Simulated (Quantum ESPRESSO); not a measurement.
Records of electronic-structure calculations. Some values are withheld and marked by numbers in brackets.

How HgF2 (Fm-3m) screens a charge (Quantum ESPRESSO). Symmetry: Fm-3m, No. 225, cubic system. Conventional cell: a = 5.540 Å, b = 5.540 Å, c = 5.540 Å, α = 90.00°, β = 90.00°, γ = 90.00°. Nearest to Hg lie 8 F at 2.40 Å. Nearest to F lie 4 Hg at 2.40 Å. Farther neighbours and most contacts between anions are not listed. The calculation used Quantum ESPRESSO plane-wave DFT, PBEsol, GBRV 1.5 PBEsol potentials; DFPT dielectric tensors, Born charges and zone-centre modes of the host (and 1 further level or step) in Quantum ESPRESSO 7.5, with pp set GBRV 1.5 PBEsol, k points 8x8x8 Gamma-centred, cutoff 544.228 eV, 17 bands, potential files Hg: hg_pbesol_v1.uspp.F.UPF, F: f_pbesol_v1.4.uspp.F.UPF, valence Hg: 12.0, F: 7.0 e, potential kinds Hg: us, F: us, cell from relaxed with Quantum ESPRESSO at this level in an earlier run in one of its runs. The electronic dielectric constant, mean is [1] and the static dielectric constant, mean is 11.50. The lowest optical mode is 188 cm⁻¹ and the highest optical mode without the long-range field is 232 cm⁻¹. It took 2 runs, 1.9 min in all on 4 MPI ranks of Arm Neoverse V1, shared host (the runs of this entry).

**Question.** What are the withheld values?

[1] electronic dielectric constant, mean (HgF2 (Fm-3m)): 3.96. The electrons alone screen by 3.96 on average and the ions raise this to 11.50, so the ions give 66 % of the static constant.

[Hosts, paths, dates, database ids (printed as entryN), source tags and the programs' standing remarks are cut or masked in the printed files.]
